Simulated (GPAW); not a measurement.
# Quasiparticle gap of WO3 (P4/nmm) in GPAW

Wanted: ground state, empty states, screening and self-energy for WO3 (P4/nmm).

Main program and level: GPAW 26.7.0; LDA and many-body steps on it, plane waves.

This is a report of a sequence of runs, with most program output left out.

The database entry behind the starting cell lists a temperature of 1200 K, so it need not match the best structure at ambient conditions.

### Step 1. Set-up

Symmetry: P4/nmm, No. 129, tetragonal system. The conventional cell has a = 5.303 Å, b = 5.303 Å, c = 3.935 Å, α = 90.00°, β = 90.00°, γ = 90.00°. Nearest to W lie 6 O at 1.73 to 2.21 Å. Nearest to O lie 2 W at 1.89 Å. Nearest to O lie 2 W at 1.73 to 2.21 Å. Farther neighbours and most contacts between anions are not listed.

The cell and positions come from the Crystallography Open Database and are kept as given unless a step says otherwise. Spin-orbit coupling is left out unless a step names it.

### Step 2. Ground state

This step: GPAW 26.7.0; DFT, LDA, plane waves, PAW.

The ground-state density comes first.

The input, run.py:

```python
import json
import numpy as np
from gpaw.mpi import world
from ase import Atoms
from gpaw import GPAW, PW, FermiDirac

atoms = Atoms(['W', 'W', 'O', 'O', 'O', 'O', 'O', 'O'],
    cell=[[5.3031000000, 0.0000000000, 0.0000000000],
      [0.0000000000, 5.3031000000, 0.0000000000],
      [0.0000000000, 0.0000000000, 3.9348000000]],
    scaled_positions=[[0.5000000000, 0.0000000000, 0.9336000000],
      [0.0000000000, 0.5000000000, 0.0664000000],
      [0.2500000000, 0.7500000000, 0.0000000000],
      [0.7500000000, 0.7500000000, 0.0000000000],
      [0.7500000000, 0.2500000000, 0.0000000000],
      [0.2500000000, 0.2500000000, 0.0000000000],
      [0.5000000000, 0.0000000000, 0.4940000000],
      [0.0000000000, 0.5000000000, 0.5060000000]],
    pbc=(True, True, True))
calc = GPAW(mode=PW(600),
    xc='LDA',
    kpts={'size': (4, 4, 6), 'gamma': True},
    occupations=FermiDirac(0.001),
    nbands=-10,
    convergence={'density': 1e-6, 'bands': -3},
    maxiter=100,
    txt='gs.txt')
atoms.calc = calc
res = {'energy': atoms.get_potential_energy()}
kpts = calc.get_ibz_k_points()
res['kpts'] = kpts
res['eigenvalues'] = [calc.get_eigenvalues(kpt=k) for k in range(len(kpts))]
res['n_electrons'] = calc.get_number_of_electrons()
calc.write('gs.gpw')

if world.rank == 0:
    with open('result.json', 'w') as f:
        json.dump(res, f, default=lambda x: x.tolist())
```

Command:

```console
$ mpirun -n 4 gpaw python run.py
```

The job ended after 43 s (4 MPI ranks of Arm Neoverse V1, shared host; peak memory 0.87 GiB).

Numbers from this step:

```
total energy               : -78.7552 eV
gap                        : 0.4828 eV
k of the valence top       : 0, 0, 0.5
k of the conduction bottom : 0, 0, 0
least direct gap           : 0.4948 eV
```

The gap is indirect, with the least direct gap 0.012 eV higher.

### Step 3. Empty states on the mesh, 2×2×4 mesh, 141 bands

The sums over transitions need many empty states on a uniform mesh; this step solves for them.

The input, run.py:

```python
import json
import numpy as np
from gpaw.mpi import world
from gpaw import GPAW

calc = GPAW('gs.gpw').fixed_density(kpts={'size': (2, 2, 4), 'gamma': True},
    nbands=164,
    convergence={'bands': 141},
    txt='nscf.txt')
calc.write('full.gpw', mode='all')
res = {}
kpts = calc.get_ibz_k_points()
res['kpts'] = kpts
res['eigenvalues'] = [calc.get_eigenvalues(kpt=k) for k in range(len(kpts))]
res['n_electrons'] = calc.get_number_of_electrons()

if world.rank == 0:
    with open('result.json', 'w') as f:
        json.dump(res, f, default=lambda x: x.tolist())
```

Command:

```console
$ mpirun -n 4 gpaw python run.py
```

Elapsed: 49 s, on 4 MPI ranks; peak memory 0.88 GiB.

Numbers from this step:

- gap: 0.4828 eV
- k of the valence top: 0, 0, 0.5
- k of the conduction bottom: 0, 0, 0
- least direct gap: 0.4948 eV
- k points computed: 9
- lowest point of the top converged band, above the valence top: 52.6978 eV

On this mesh the gap is 0.483 eV.

### Step 4. Screening and self-energy, 2×2×4 mesh, 131 bands, screening to 65 eV

G0W0 replaces the xc potential by the self-energy, built once from these orbitals. Only a window of levels is corrected, while the sums run over the empty bands that the input names.

This step: G0W0 on LDA, plane waves, PAW.

The input, run.py:

```python
import json
import numpy as np
from gpaw.mpi import world
from gpaw.response.g0w0 import G0W0

gw = G0W0('full.gpw',
    filename='gw',
    kpts=[0, 2],
    bands=(30, 34),
    ecut=65,
    nbands=131,
    integrate_gamma='WS',
    ppa=True)
gw.calculate()
res = {mode: {k: v for k, v in r.items() if k != 'sigma_eskwn'}
       for mode, r in gw.all_results.items()}

if world.rank == 0:
    with open('result.json', 'w') as f:
        json.dump(res, f, default=lambda x: x.tolist())
```

Command:

```console
$ mpirun -n 4 gpaw python run.py
```

Elapsed: 49 s, on 4 MPI ranks; peak memory 1.4 GiB.

Numbers from this step:

```yaml
g0w0_gap_on_the_points_computed: 1.858 eV
least_direct_g0w0_gap_on_the_computed_points: 1.870 eV
z_at_the_valence_top: 0.7569
z_at_the_conduction_bottom: 0.8153
starting_gap_on_the_mesh: 0.4828 eV
k_of_the_valence_top: 0, 0, 0.5
k_of_the_conduction_bottom: 0, 0, 0
```

The gap on the mesh goes from 0.48 eV to 1.86 eV, a correction of +1.37 eV.

Limits: finite bands, cutoff and mesh; no spin-orbit coupling; coarse k mesh. v1 is the top filled band, c1 the lowest empty one. The levels before and after the correction (eV, zero at the valence-band top of each column):

|  | conduction bottom | valence top |
| --- | --- | --- |
| Kohn-Sham | 0.48 | 0.00 |
| G0W0 | 1.86 | 0.00 |

|  | level | energy (eV) |
| --- | --- | --- |
| Kohn-Sham | Γ v2 | -1.192 |
| Kohn-Sham | Γ v1 | -0.012 |
| Kohn-Sham | Γ c1 | 0.483 |
| Kohn-Sham | Γ c2 | 1.506 |
| Kohn-Sham | (0 0 0.5) v2 | -0.372 |
| Kohn-Sham | (0 0 0.5) v1 | 0.000 |
| Kohn-Sham | (0 0 0.5) c1 | 0.496 |
| Kohn-Sham | (0 0 0.5) c2 | 3.847 |
| G0W0 | Γ v2 | -1.264 |
| G0W0 | Γ v1 | -0.012 |
| G0W0 | Γ c1 | 1.858 |
| G0W0 | Γ c2 | 2.865 |
| G0W0 | (0 0 0.5) v2 | -0.368 |
| G0W0 | (0 0 0.5) v1 | 0.000 |
| G0W0 | (0 0 0.5) c1 | 1.871 |
| G0W0 | (0 0 0.5) c2 | 5.517 |

### Step 5. Where the time went

Times are wall times on 4 MPI ranks of Arm Neoverse V1, shared host, good to a factor of about two.

| step | time | share | memory (GiB) |
| --- | --- | --- | --- |
| ground state | 43 s | 31 % | 0.87 |
| empty states on the mesh | 49 s | 35 % | 0.88 |
| screening and self-energy | 49 s | 35 % | 1.4 |

### Step 6. Outcome

| Property | Result |
| --- | --- |
| LDA gap | 0.48 eV, indirect (only 12 meV under the direct gap) |
| G0W0 gap on the mesh | 1.86 eV |
| GW settings | 2×2×4 mesh, 131 bands, screening to 65 eV, Godby-Needs plasmon pole |
| known limits | not at the basis limit; no spin-orbit coupling; coarse k mesh |

In words: G0W0 moves the gap on the mesh from 0.48 eV to 1.86 eV (+1.37 eV), with Z of 0.76 and 0.82 at the edges. Only 2 of the mesh's irreducible points were corrected, so a valley elsewhere could overtake. Bands and cutoff are finite, so the gap is not at the basis limit. The miss can reach some tenths of an eV and take either sign; the mesh is an error of its own. These stock PAW sets were not made for GW; the filled d or f shell of W lies in the frozen core, which bears on start and correction. In the G0W0 run levels were corrected at 2 k points alone, so a gap called «on the mesh» is the least over those, and an edge elsewhere would be missed. The 2×2×4 mesh is coarse for this cell, which bears on the long-range parts of exchange and screening. The many-body steps are scalar-relativistic: spin-orbit coupling is not in them.

[Paths, hosts, dates, memory and timing lines, banners, echoed tables and standing remarks are left out of the program output.]

[Logs are printed without paths, hosts, clocks, repeated set-up lines and the standing remarks that a program may print on its own settings, such as how far it seeks lower states.]

[Runs of the session that timed out or met a known fault of the program may be left out.]

[Hosts, paths, dates, database ids (printed as entryN), source tags and the programs' standing remarks are cut or masked in the printed files.]
